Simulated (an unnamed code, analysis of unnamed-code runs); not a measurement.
## K2TiF6 (P-3m1):K_i (6-fold void), thermodynamic levels from a 54-atom cell

Charge states of K_i (6-fold void) in K2TiF6 (P-3m1), set against the band edges. Model: a cell of 54 host atoms with 1 K put in.

Program: the unnamed code. Level of theory: place-levels on r2SCAN runs: charge-transition levels and formation energies with image-charge correction and potential alignment at the atomic sites; PAW set soft_1. Results are calculated unless marked as measured.

In doubt: warnings of the run leave room for a lower electronic state (in some of the runs), so energies may not be the lowest and differences between runs may mislead.

### 1. Starting point

The cell holds 55 atoms: 13 K, 6 Ti and 36 F. Cell: a = 9.876 Å, b = 9.876 Å, c = 9.207 Å, α = 90.0°, β = 90.0°, γ = 120.0°. It derives from K2TiF6 (space group P-3m1). Nearest the centre at fractional (0.000, 1.000, 0.250): K55 at 0.00 Å, F19 at 2.00 Å, F18 at 2.00 Å, F13 at 2.00 Å, F25 at 2.00 Å, F24 at 2.00 Å, F10 at 2.00 Å, Ti7 at 2.30 Å.

As a file:

```xyz
55
Lattice="8.5531 4.9381 0.0000 -8.5531 4.9381 0.0000 0.0000 0.0000 9.2071" Properties=species:S:1:pos:R:3 pbc="T T T"
K    -5.7020    3.2921    3.2239
K     0.0000    3.2921    3.2239
K     5.7020    3.2921    3.2239
K    -2.8510    1.6460    1.3797
K     2.8510    1.6460    1.3797
K     0.0000    6.5842    1.3797
Ti    0.0000    0.0000    0.0000
Ti   -2.8510    4.9381    0.0000
Ti    2.8510    4.9381    0.0000
F     1.3483    0.7784    3.5605
F    -1.5027    5.7166    3.5605
F     4.1993    5.7166    3.5605
F    -1.3483    0.7784    3.5605
F    -4.1993    5.7166    3.5605
F     1.5027    5.7166    3.5605
F    -2.8510    3.3812    3.5605
F     2.8510    3.3812    3.5605
F     0.0000    8.3193    3.5605
F     0.0000    1.5569    1.0431
F    -2.8510    6.4950    1.0431
F     2.8510    6.4950    1.0431
F    -4.1993    4.1597    1.0431
F     1.5027    4.1597    1.0431
F     7.2048    4.1597    1.0431
F    -7.2048    4.1597    1.0431
F    -1.5027    4.1597    1.0431
F     4.1993    4.1597    1.0431
K    -5.7020    3.2921    7.8275
K     0.0000    3.2921    7.8275
K     5.7020    3.2921    7.8275
K    -2.8510    1.6460    5.9832
K     2.8510    1.6460    5.9832
K     0.0000    6.5842    5.9832
Ti    0.0000    0.0000    4.6036
Ti   -2.8510    4.9381    4.6036
Ti    2.8510    4.9381    4.6036
F     1.3483    0.7784    8.1640
F    -1.5027    5.7166    8.1640
F     4.1993    5.7166    8.1640
F    -1.3483    0.7784    8.1640
F    -4.1993    5.7166    8.1640
F     1.5027    5.7166    8.1640
F    -2.8510    3.3812    8.1640
F     2.8510    3.3812    8.1640
F     0.0000    8.3193    8.1640
F     0.0000    1.5569    5.6467
F    -2.8510    6.4950    5.6467
F     2.8510    6.4950    5.6467
F    -4.1993    4.1597    5.6467
F     1.5027    4.1597    5.6467
F     7.2048    4.1597    5.6467
F    -7.2048    4.1597    5.6467
F    -1.5027    4.1597    5.6467
F     4.1993    4.1597    5.6467
K    -8.5531    4.9381    2.3018
```

Known beforehand: the electronic dielectric constant, (2.35, 2.35, 2.30), and the static one, (9.48, 9.48, 10.72), from a response run on this crystal (DFPT, PBEsol) at that run's own cell.

The cell's shortest repeat is 9.2 Å.

### 2. What was run first

Levels follow from differences of total energies between charge states, each relaxed by itself.

Random displacements of about 0.05 Å break the site symmetry at the start, so that the relaxation can reach a distorted minimum if there is one. Forces are taken at the zone centre alone. The cell holds 1 electron more than the neutral one, with a uniform background that keeps it neutral on the whole.

The sampling was tested on the host first: at the k-points planned (1x1x1 Gamma-centred) its energy lies 0.001 eV an atom from the dense-mesh value, under the bound of 0.02 eV set for this test; that bounds the host's error, not the defect's.

One of the inputs; charge, spin and start change from state to state.

qm1.relax_smeared/input.yaml reads:

```yaml
crystal:
  lattice:
    - [8.55307385, 4.93811949, 0.0]
    - [-8.55307385, 4.93811949, 0.0]
    - [0.0, 0.0, 4.60356308]
  atoms:
    - { symbol: K, position: [0.0, 0.66666667, 0.70030452] }
    - { symbol: K, position: [0.33333333, 0.33333333, 0.70030452] }
    - { symbol: K, position: [0.66666667, 0.0, 0.70030452] }
    - { symbol: K, position: [0.0, 0.33333333, 0.29969548] }
    - { symbol: K, position: [0.33333333, 0.0, 0.29969548] }
    - { symbol: K, position: [0.66666667, 0.66666667, 0.29969548] }
    - { symbol: Ti, position: [0.0, 0.0, 0.0] }
    - { symbol: Ti, position: [0.33333333, 0.66666667, 0.0] }
    - { symbol: Ti, position: [0.66666667, 0.33333333, 0.0] }
    - { symbol: F, position: [0.15764019, 0.0, 0.77341388] }
    - { symbol: F, position: [0.49097353, 0.66666667, 0.77341388] }
    - { symbol: F, position: [0.82430686, 0.33333333, 0.77341388] }
    - { symbol: F, position: [0.0, 0.15764019, 0.77341388] }
    - { symbol: F, position: [0.33333333, 0.82430686, 0.77341388] }
    - { symbol: F, position: [0.66666667, 0.49097353, 0.77341388] }
    - { symbol: F, position: [0.17569314, 0.50902647, 0.77341388] }
    - { symbol: F, position: [0.50902647, 0.17569314, 0.77341388] }
    - { symbol: F, position: [0.84235981, 0.84235981, 0.77341388] }
    - { symbol: F, position: [0.15764019, 0.15764019, 0.22658612] }
    - { symbol: F, position: [0.49097353, 0.82430686, 0.22658612] }
    - { symbol: F, position: [0.82430686, 0.49097353, 0.22658612] }
    - { symbol: F, position: [0.17569314, 0.66666667, 0.22658612] }
    - { symbol: F, position: [0.50902647, 0.33333333, 0.22658612] }
    - { symbol: F, position: [0.84235981, 0.0, 0.22658612] }
    - { symbol: F, position: [0.0, 0.84235981, 0.22658612] }
    - { symbol: F, position: [0.33333333, 0.50902647, 0.22658612] }
    - { symbol: F, position: [0.66666667, 0.17569314, 0.22658612] }
  supercell: [1, 1, 2]
  defects: [{ interstitial: { symbol: K, position: [0.0, 1.0, 0.25] } }]
total_charge: -1
basis:
  ecutwfc: 500
  xc_grid: 2
hamiltonian:
  xc: r2scan
  pseudopotentials: { kind: paw, paw: { folder: soft_1 } }
kpoints:
  mp_grid: { grid: [1, 1, 1] }
scf:
  occupations: { method: fermi_dirac, width: 0.01 }
  max_iter: 80
output:
  forces: true
  charged_corrections: { epsilon: [2.35, 2.35, 2.3], static_epsilon: [9.48, 9.48, 10.72] }
relax:
  f_tol: 0.01
  max_steps: 80
  random_displacement: { amplitude: 0.05, seed: 706 }
checkpoint:
  write: "../qm1.relax_smeared.run"
  compress: false
  write_wavefunctions: true
  write_every: 100000
```

Command:

```sh
$ dft run input.yaml --threads 4 --pin off --max-ram 11304MiB --backend cpu --events-out ev --progress --plain --runs-dir out
```

The run of this state that the levels use, under r2SCAN:

qm1.point/input.yaml reads:

```yaml
crystal:
  checkpoint: "../qm1.relax_smeared.run"
  host: checkpoint
total_charge: -1
basis:
  ecutwfc: 500
  xc_grid: 2
hamiltonian:
  xc: r2scan
  pseudopotentials: { kind: paw, paw: { folder: soft_1 } }
kpoints:
  mp_grid: { grid: [1, 1, 1] }
scf:
  occupations: { method: fermi_dirac, width: 0.01 }
  max_iter: 80
output:
  forces: true
  eigenvalues: true
  charged_corrections:
    epsilon: [2.35, 2.35, 2.3]
    static_epsilon: [9.48, 9.48, 10.72]
    defect_position: [0.0, 1.0, 0.25]
  eigenstates: { localisation: true }
  populations: true
  band_densities: [{ bands: [v1, v1] }, { bands: [c1, c1] }]
  write_density: true
  write_potential: true
  volumetric_format: npy
  elf: true
checkpoint:
  read: "../qm1.relax_smeared.run"
  write: "../qm1.point.run"
  compress: false
  write_wavefunctions: false
  write_every: 100000
```

Relaxations under r2SCAN at the zone centre alone; times on 4 threads of Arm Neoverse V2, shared host:

```
charge  moment (μB)  occupations    outcome  steps  largest displacement against the far atoms (Å)     time
    −1            0  fermi-dirac  converged     40                                            2.38   14 min
     0            1  fermi-dirac  converged     20                                            1.00  9.7 min
    −1            2  fermi-dirac  converged     14                                            1.07   16 min
```

Single points under r2SCAN at the zone centre alone; times on 4 threads of Arm Neoverse V2, shared host:

```
charge  moment (μB)  occupations    outcome   time
    −1            0  fermi-dirac  converged  7.3 s
     0            1  fermi-dirac  converged   22 s
    −1            2  fermi-dirac  converged   26 s
```

Distances (Å) from K55 to the nearest atoms after relaxation with r2SCAN:

```
charge  moment (μB)      1.      2.      3.      4.      5.      6.
    −1            0  F 2.40  F 2.41  F 2.51  F 2.52  F 2.62  F 2.62
    −1            2  F 2.33  F 2.34  F 2.41  F 2.42  F 2.62  F 2.64
     0            1  F 2.33  F 2.35  F 2.39  F 2.43  F 2.56  F 2.63
```

### 3. Levels against the band edges, r2SCAN

A charged cell interacts with its images and the background, and its potential has another zero than the host's. place-levels removes the first by a point-charge model, screened by the static dielectric constant since the ions have relaxed around the charge, and the second by comparing potentials at atoms far from the defect.

The host is a run of the defect-free crystal in the same cutoffs, grids and k-points, so that basis and sampling errors cancel in part in the differences. Its band edges come from a run of the primitive cell that searches the zone for them. The host is run in a cell of 27 atoms on a matching mesh. Chemical potentials are energies per atom of K (bcc), run with the same functional and cutoff.

levels.point.yaml reads:

```yaml
host:
  run: host.point.run
  levels_from: { run: edges.point.run }
states: [qm1.point.run, q0_M1.point.run, qm1_M2.point.run]
geometry_from:
  qm1.point.run: qm1.relax_smeared.run
  q0_M1.point.run: q0_M1.relax_smeared.run
  qm1_M2.point.run: qm1_M2.relax_smeared.run
  host.point.run: host.relax.run
chemical_potentials:
  K:
    energy: -1542.48138
    dataset: <sha256 of the dataset>
epsilon: [2.35, 2.35, 2.3]
static_epsilon: [9.48, 9.48, 10.72]
vertical:
  - { from: qm1.point.run, to: qm1.point_neutral.run }
  - { from: qm1_M2.point.run, to: qm1_M2.point_neutral.run }
```

Command:

```sh
$ dft place-levels levels.point.yaml -- --threads 4 --pin off --max-ram 11304MiB
```

Numbers of over 12 decimals in the logs are rounded to 6 here.

Output:

```text
[... repeated set-up lines and file paths are left out, and long positions are rounded to six places ...]
(0/-1) 5.358 eV above the valence edge, 0.113 eV under the conduction edge
formation energy of charge 0: +1.114 eV with the Fermi level at the valence edge
formation energy of charge -1: +6.472 eV with the Fermi level at the valence edge
vertical -1 to 0: no energy, since no alignment is typed
  the change from vertical[0].from (qm1.point.run) to vertical[0].to (qm1.point_neutral.run): by its potential at epsilon [2.35, 2.35, 2.3] it stands at 0.040 0.958 0.752, with an rms radius of about 6.5 Å (3.7 3.7 3.9 Å across the planes of the cell's [...]
vertical -1 to 0: no energy, since no alignment is typed
  the change from vertical[1].from (qm1_M2.point.run) to vertical[1].to (qm1_M2.point_neutral.run): by its potential at epsilon [2.35, 2.35, 2.3] it stands at 0.509 0.520 0.749, with an rms radius of about 5.3 Å (2.7 2.7 3.7 Å across the planes of the cell's [...]
  edges by r2scan of host.levels_from (edges.point.run), its mesh sampled to repeats of 27.62 Å (the valence edge +0.009 eV and the conduction edge -0.001 eV from those of the host's own run), gap 5.471 eV; the host is sampled to repeats of 9.21 Å
  the defect's cells are sampled to repeats of 9.21 Å, like sampling
  charge 0: +0.000 eV for its dipole among its images, +0.000 omitted
  charge -1: -64308.4927 eV with its correction of -0.391 eV, at epsilon [9.48, 9.48, 10.72], aligned at sites: +0.6177 eV, mean over 34 atomic sites at or beyond 4.60 Å from the defect at [0.0000, 1.0000, 0.2500], with +0.000000 for the charge's moments and [...]
  states[2] (qm1_M2.point.run): levels filled in part (TS 0.012 eV): its energy is of no whole electron's
  charge -1: states[0] (qm1.point.run) stands 0.087 eV higher, with a moment of 0.00 μB against 2.00
  states[0] (qm1.point.run): levels filled in part (TS 0.023 eV): its energy is of no whole electron's
  of states[1] (q0_M1.point.run): its only k-point is the zone centre, where a defect's energies can be off by tenths of an eV or more: see "From the zone centre to a mesh" in the quickstart; [...]
  of states[2] (qm1_M2.point.run): it parts from the run at its places by a charge that spreads by about 3.7 Å along one vector (1.6 Å or more is wide), by its potential at epsilon [2.35, 2.35, 2.3], taken for that of held ions (one typed too small widens [...]
  of states[0] (qm1.point.run): how wide its charge is, is not read beside other atoms or cores, and a band state would take no correction. [...]
  vertical[0].from (qm1.point.run): levels filled in part (TS 0.023 eV): its energy is of no whole electron's
  of vertical[0].from (qm1.point.run): its only k-point is the zone centre, where a defect's energies can be off by tenths of an eV or more: see "From the zone centre to a mesh" in the quickstart; [...]
  vertical[0].to (qm1.point_neutral.run): levels filled in part (TS 0.012 eV): its energy is of no whole electron's
  of vertical[0].to (qm1.point_neutral.run): its only k-point is the zone centre, where a defect's energies can be off by tenths of an eV or more: see "From the zone centre to a mesh" in the quickstart; [...]
  vertical[1].from (qm1_M2.point.run): levels filled in part (TS 0.012 eV): its energy is of no whole electron's
  of vertical[1].from (qm1_M2.point.run): its only k-point is the zone centre, where a defect's energies can be off by tenths of an eV or more: see "From the zone centre to a mesh" in the quickstart; [...]
  vertical[1].to (qm1_M2.point_neutral.run): levels filled in part (TS 0.004 eV): its energy is of no whole electron's
  of vertical[1].to (qm1_M2.point_neutral.run): its only k-point is the zone centre, where a defect's energies can be off by tenths of an eV or more: see "From the zone centre to a mesh" in the quickstart; [...]
```

Run time: 0.28 s. Hardware: 4 threads of Arm Neoverse V2, shared host.

Levels between the charges placed, in eV above the valence top:

```
        gap (eV)  (0/−1)
r2SCAN      5.47    5.36
```

Corrections by state:

```
charge  moment (μB)  image terms and alignment (eV)  band filling (eV)                                ε used  over the lowest of its charge, as the program ranks them, band filling apart (eV)
     0          1.0                           0.000                  -                                     -                                                                              0.000
    −1          2.0                          -0.391                  -  principal values (9.48, 9.48, 10.72)                                                                              0.000
    −1          0.0                          -0.455                  -  principal values (9.48, 9.48, 10.72)                                                                              0.087
```

The charged structures listed were also run neutral, and place-levels reads from each pair, by the potential or the spins, how wide the charge is by which they differ; that can be the carrier of either run.

```
charge  rms radius (Å)  spread where it is widest against the cell (Å)  wide from (Å)  reading
    −1             5.3                                            3.68           1.59     wide
```

The neutral runs of these pairs need not share the spin of the lowest neutral state, and very wide values only mean spread over the cell.

From the program's caveats on the states, each cut to its opening words:

- charge 0 (1 μB), −1 (2 μB), −1: its only k-point is the zone centre, where a defect's energies can be off by tenths of an eV or more
- charge 0 (1 μB), −1 (2 μB): 2 of its atoms bear a moment where their sites in the host bear none, a quarter or more of an element's: the host was run without spin, so run it with spin
- charge 0 (1 μB): its displacements don't fall off away from the defect: farther atoms stand 0.084 Å off the host's places
- charge 0 (1 μB), −1 (2 μB): flagged: stability check not made
- charge −1 (2 μB): it parts from the run at its places by a charge that spreads by about 3.7 Å along one vector (1.6 Å or more is wide), by its potential at epsilon [2.35, 2.35, [...]
- charge −1 (2 μB): its displacements don't fall off away from the defect: farther atoms stand 0.089 Å off the host's places
- charge −1: how wide its charge is, is not read beside other atoms or cores, and a band state would take no correction
- charge −1: its displacements don't fall off away from the defect: farther atoms stand 0.307 Å off the host's places

Chemical potentials of the elements' reference phases, run alike. Formation energy by charge state (elemental references; gap 5.47 eV):

```
charge  at valence top (eV)  at conduction bottom (eV)  correction included (eV)
     0                 1.11                       1.11                      0.00
    −1                 6.47                       1.00                     -0.39
```

Fermi level (eV), lowest formation energy (eV) and a bar from the least value:
```
     0.00       1.11 ##############################
     0.50       1.11 ##############################
     0.99       1.11 ##############################
     1.49       1.11 ##############################
     1.99       1.11 ##############################
     2.48       1.11 ##############################
     2.99       1.11 ##############################
     3.48       1.11 ##############################
     3.98       1.11 ##############################
     4.48       1.11 ##############################
     4.97       1.11 ##############################
     5.47       1.00
```

### 4. What came out

```json
{
  "gap of the host": "5.47 eV (r2SCAN)",
  "level (0/minus 1)": "5.36 eV above the valence top",
  "lowest of the charges placed, just above the valence top (0.02 eV)": "0",
  "lowest of the charges placed, just below the conduction bottom (0.02 eV)": "−1",
  "lowest formation energy at mid-gap of the charges run, elemental references": "1.11 eV",
  "standing of these levels": "doubtful, see below"
}
```

What this shows: Of the charges placed (−1 and 0), the lowest changes at 5.36 eV (0/−1) above the valence top, in a gap of 5.47 eV. A neutral run at a charged structure lies 0.33 eV below the neutral state placed. Unless it holds a band carrier, charge 0 isn't at its lowest here, and with that energy the steps would read (0/−1) 5.69 eV, which can change which charges are lowest. (0/−1) lies nearer to a band edge than the share of the finite-size correction in it (0.39 eV), and that correction holds for a localised charge alone. (0/−1) lies 0.11 eV from a band edge, less than the doubt on such levels. Charges above 0 and below −1 were not placed, so these runs say nothing of levels that involve them. States placed: 0 at 1 μB; −1 at 2 μB and 0 μB. Other spin states or structures, where not listed, weren't placed. At charge −1 and 0 the atom put in ends up to 2.4 Å from its starting place, so the name tells the start alone and the levels can join different sites. Keep in mind: sampling at the zone centre alone can move energies of charged and open-shell states by tenths of an eV or more in cells of this size; r2SCAN makes the gap too small and tends to spread out bound carriers; where a gas molecule sets a chemical potential or the host's formation energy, its binding is uncorrected.

[Logs are printed without paths, hosts, clocks, repeated set-up lines and the standing remarks that a program may print on its own settings, such as how far it seeks lower states.]

[Hosts, paths, dates, database ids (printed as entryN), source tags and the programs' standing remarks are cut or masked in the printed files.]

[Where a table of states has a column of steps, it counts the stored structures, which are thinned; the runs took as many ionic steps or more.]

[A defect's name tells the site on which it was built; relaxed atoms can leave that site.]

[For some hosts the program warned that the k-mesh of the response run may be too coarse for force constants and the static dielectric constant; such warnings are not shown here.]
